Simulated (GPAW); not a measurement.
# How NbC (Niobocarbide) absorbs and reflects light, part 2 of 2

Aim: the dielectric function of NbC (Niobocarbide), and the optical constants that follow from it.

GPAW 26.7.0; DFT, PBE, plane-wave PAW (GPAW data sets), scalar-relativistic, RPA, optical limit.

So far. Step 2 (Ground state): There are states at the Fermi level within the smearing, so the occupations stay smeared and the carriers get a Drude term.

**4. Dielectric function, RPA (continued)**

The Im ε, E ∥ x has structure finer than the step of the table below, so its rows give means over 0.5 eV, whole bins alone (the curve runs from 0.305 to 14.0 eV). Peaks (eV: height): 3.59: 15.0, 4.29: 15.3, 7.67: 11.1.

Sum at mesh points, not converged in k. Im ε, E ∥ x against photon energy; means over each step:

| photon energy (eV) | Im ε, E ∥ x |
| --- | --- |
| 1.0 | 13.7 |
| 1.5 | 8.72 |
| 2.0 | 8.05 |
| 2.5 | 8.75 |
| 3.0 | 8.96 |
| 3.5 | 14.3 |
| 4.0 | 13.6 |
| 4.5 | 14.0 |
| 5.0 | 11.3 |
| 5.5 | 10.5 |
| 6.0 | 10.4 |
| 6.5 | 9.46 |
| 7.0 | 7.28 |
| 7.5 | 9.16 |
| 8.0 | 7.12 |
| 8.5 | 4.77 |
| 9.0 | 4.33 |
| 9.5 | 3.97 |
| 10.0 | 4.54 |
| 10.5 | 4.36 |
| 11.0 | 3.53 |
| 11.5 | 4.02 |
| 12.0 | 3.17 |
| 12.5 | 2.31 |
| 13.0 | 2.20 |
| 13.5 | 2.09 |

Values under 1 per cm are given as 1; sum at mesh points, not converged in k. The absorption coefficient, E ∥ x by photon energy:

| photon energy (eV) | absorption coefficient, E ∥ x (1/cm) |
| --- | --- |
| 0.492 | 5.3e5 |
| 1.010 | 5.1e5 |
| 1.486 | 3.7e5 |
| 1.985 | 3.1e5 |
| 2.508 | 4.0e5 |
| 3.018 | 3.8e5 |
| 3.510 | 7.4e5 |
| 3.980 | 8.2e5 |
| 4.516 | 1.1e6 |
| 4.981 | 1.2e6 |
| 5.515 | 1.3e6 |
| 6.021 | 1.4e6 |
| 6.494 | 1.6e6 |
| 6.985 | 1.5e6 |
| 7.496 | 1.6e6 |
| 8.026 | 2.0e6 |
| 8.516 | 1.7e6 |
| 9.023 | 1.7e6 |
| 9.483 | 1.6e6 |
| 10.026 | 1.7e6 |
| 10.519 | 2.0e6 |
| 11.029 | 1.8e6 |
| 11.479 | 2.0e6 |
| 12.023 | 2.2e6 |
| 12.504 | 1.9e6 |
| 13.000 | 1.8e6 |
| 13.512 | 1.9e6 |

The reflectivity at normal incidence, E ∥ x has structure finer than the step of the table below, so its rows give means over 0.5 eV, whole bins alone (the curve runs from 0.305 to 14.0 eV). Peaks (eV: height): 3.64: 43.9, 4.42: 46.1, 6.39: 46.4, 8.03: 55.1, 10.52: 42.6, 12.18: 47.9.

Sum at mesh points, not converged in k. Reflectivity at normal incidence, E ∥ x against photon energy; means over each step:

| photon energy (eV) | reflectivity at normal incidence, E ∥ x (%) |
| --- | --- |
| 1.0 | 81.6 |
| 1.5 | 47.5 |
| 2.0 | 32.7 |
| 2.5 | 33.7 |
| 3.0 | 35.3 |
| 3.5 | 43.0 |
| 4.0 | 42.2 |
| 4.5 | 45.3 |
| 5.0 | 42.8 |
| 5.5 | 41.6 |
| 6.0 | 42.1 |
| 6.5 | 45.3 |
| 7.0 | 40.4 |
| 7.5 | 40.8 |
| 8.0 | 53.5 |
| 8.5 | 45.4 |
| 9.0 | 41.7 |
| 9.5 | 35.9 |
| 10.0 | 34.3 |
| 10.5 | 40.9 |
| 11.0 | 37.2 |
| 11.5 | 38.1 |
| 12.0 | 46.9 |
| 12.5 | 44.5 |
| 13.0 | 39.7 |
| 13.5 | 39.2 |

The Im ε, E ∥ x has structure finer than the step of the table below, so its rows give means over 0.25 eV, whole bins alone (the curve runs from 0.305 to 14.0 eV). Peaks (eV: height): without local fields 3.594: 15.0, 4.290: 15.2, 7.670: 11.0; with local fields 3.594: 15.0, 4.290: 15.3, 7.670: 11.1.

Sum at mesh points, not converged in k. The Im ε, E ∥ x by photon energy; means over each step:

| photon energy (eV) | without local fields | with local fields |
| --- | --- | --- |
| 0.50 | 42.6 | 42.6 |
| 0.75 | 26.1 | 26.1 |
| 1.00 | 12.1 | 12.1 |
| 1.25 | 8.79 | 8.78 |
| 1.50 | 8.95 | 8.95 |
| 1.75 | 7.89 | 7.90 |
| 2.00 | 7.97 | 7.98 |
| 2.25 | 8.43 | 8.43 |
| 2.50 | 9.11 | 9.11 |
| 2.75 | 8.25 | 8.23 |
| 3.00 | 8.52 | 8.49 |
| 3.25 | 12.3 | 12.2 |
| 3.50 | 14.8 | 14.7 |
| 3.75 | 13.6 | 13.7 |
| 4.00 | 13.1 | 13.2 |
| 4.25 | 14.9 | 15.0 |
| 4.50 | 13.9 | 14.0 |
| 4.75 | 12.4 | 12.5 |
| 5.00 | 11.1 | 11.2 |
| 5.25 | 10.7 | 10.8 |
| 5.50 | 10.6 | 10.6 |
| 5.75 | 10.2 | 10.2 |
| 6.00 | 10.4 | 10.4 |
| 6.25 | 10.7 | 10.7 |
| 6.50 | 9.46 | 9.37 |
| 6.75 | 8.19 | 8.11 |
| 7.00 | 7.28 | 7.20 |
| 7.25 | 7.19 | 7.09 |
| 7.50 | 9.29 | 9.26 |
| 7.75 | 10.0 | 10.1 |
| 8.00 | 6.73 | 6.88 |
| 8.25 | 4.96 | 5.11 |
| 8.50 | 4.59 | 4.72 |
| 8.75 | 4.61 | 4.71 |
| 9.00 | 4.21 | 4.29 |
| 9.25 | 3.97 | 4.04 |
| 9.50 | 3.86 | 3.93 |
| 9.75 | 4.02 | 4.11 |
| 10.00 | 4.46 | 4.58 |
| 10.25 | 4.67 | 4.81 |
| 10.50 | 4.24 | 4.39 |
| 10.75 | 3.53 | 3.66 |
| 11.00 | 3.42 | 3.48 |
| 11.25 | 3.73 | 3.72 |
| 11.50 | 4.20 | 4.11 |
| 11.75 | 4.01 | 3.90 |
| 12.00 | 3.25 | 3.13 |
| 12.25 | 2.72 | 2.57 |
| 12.50 | 2.45 | 2.26 |
| 12.75 | 2.50 | 2.24 |
| 13.00 | 2.47 | 2.17 |
| 13.25 | 2.62 | 2.23 |
| 13.50 | 2.52 | 2.05 |
| 13.75 | 2.55 | 2.05 |

The loss function −Im 1/ε at q → 0, E ∥ x has structure finer than the step of the table below, so its rows give means over 0.5 eV, whole bins alone (the curve runs from 0.305 to 14.0 eV). Peaks (eV: height): 1.70: 0.126, 7.15: 0.147, 9.62: 0.242, 11.03: 0.255, 13.69: 0.368.

Sum at mesh points, not converged in k. Table of loss function −Im 1/ε at q → 0, E ∥ x by energy loss; means over each step:

| energy loss (eV) | loss function −Im 1/ε at q → 0, E ∥ x |
| --- | --- |
| 1.0 | 0.0227 |
| 1.5 | 0.102 |
| 2.0 | 0.0983 |
| 2.5 | 0.0731 |
| 3.0 | 0.0531 |
| 3.5 | 0.0526 |
| 4.0 | 0.0627 |
| 4.5 | 0.0700 |
| 5.0 | 0.0880 |
| 5.5 | 0.0943 |
| 6.0 | 0.0955 |
| 6.5 | 0.103 |
| 7.0 | 0.134 |
| 7.5 | 0.110 |
| 8.0 | 0.105 |
| 8.5 | 0.164 |
| 9.0 | 0.193 |
| 9.5 | 0.231 |
| 10.0 | 0.213 |
| 10.5 | 0.195 |
| 11.0 | 0.245 |
| 11.5 | 0.219 |
| 12.0 | 0.205 |
| 12.5 | 0.272 |
| 13.0 | 0.324 |
| 13.5 | 0.342 |

Optical constants at common wavelengths, from n + ik = √ε:

| wavelength (nm) | n | k | R (%) | 1/α |
| --- | --- | --- | --- | --- |
| 1550 | 1.71 | 6.676 | 86.8 | 18 nm |
| 1064 | 1.16 | 3.689 | 74.5 | 23 nm |
| 800 | 1.90 | 2.293 | 44.4 | 28 nm |
| 532 | 2.89 | 1.439 | 32.8 | 29 nm |
| 365 | 3.64 | 2.006 | 43.0 | 14 nm |
| 248 | 2.43 | 2.279 | 42.7 | 8.7 nm |
| 193 | 2.03 | 2.435 | 46.3 | 6.3 nm |

In reflection the computed colour is grey: x = 0.309, y = 0.329, luminous reflectivity 33 %.

**5. What came out**

**Reading.** At this level (PBE, RPA) NbC is a metal. The mesh is too coarse to trust the carriers' weight, the reflectivity or the colour to better than tens of per cent. In reflection the computed colour is grey: x = 0.309, y = 0.329, luminous reflectivity 33 %. The carriers' damping of 0.05 eV is typed, not computed; it shapes the response at the lowest energies. In this version of GPAW the matrix elements of the optical limit are incomplete, which can lower ε − 1 by up to a tenth where first-row anions or d states rule, and shift it by more in d metals. GPAW's carrier term has the form −ωp²/(ω + i·rate)², which damps like twice the rate and fails at low energy, so the curves leave the lowest energies out. The sum runs over mesh points 0.14 Å⁻¹ apart with no interpolation, so peaks are partly noise of the mesh, and the Drude plasma energy, a sum over the Fermi surface, isn't converged.

What the underlying runs cost (GPAW, PBE, NbC, 2 atoms, cutoff 500 eV), all on 1 thread of Arm Neoverse V1, shared host:

| run | k-mesh | local-field cutoff | wall time |
| --- | --- | --- | --- |
| SCF | 9×9×9 | – | 11 s |
| states at fixed density | 17×17×17 | – | 74 s |
| dielectric function | 17×17×17 | 50 eV | 22 s |

Each time is that of one step. Some steps read the files of earlier runs, which need not all be listed here.

[Hosts, paths, dates, database ids (printed as entryN), source tags and the programs' standing remarks are cut or masked in the printed files.]
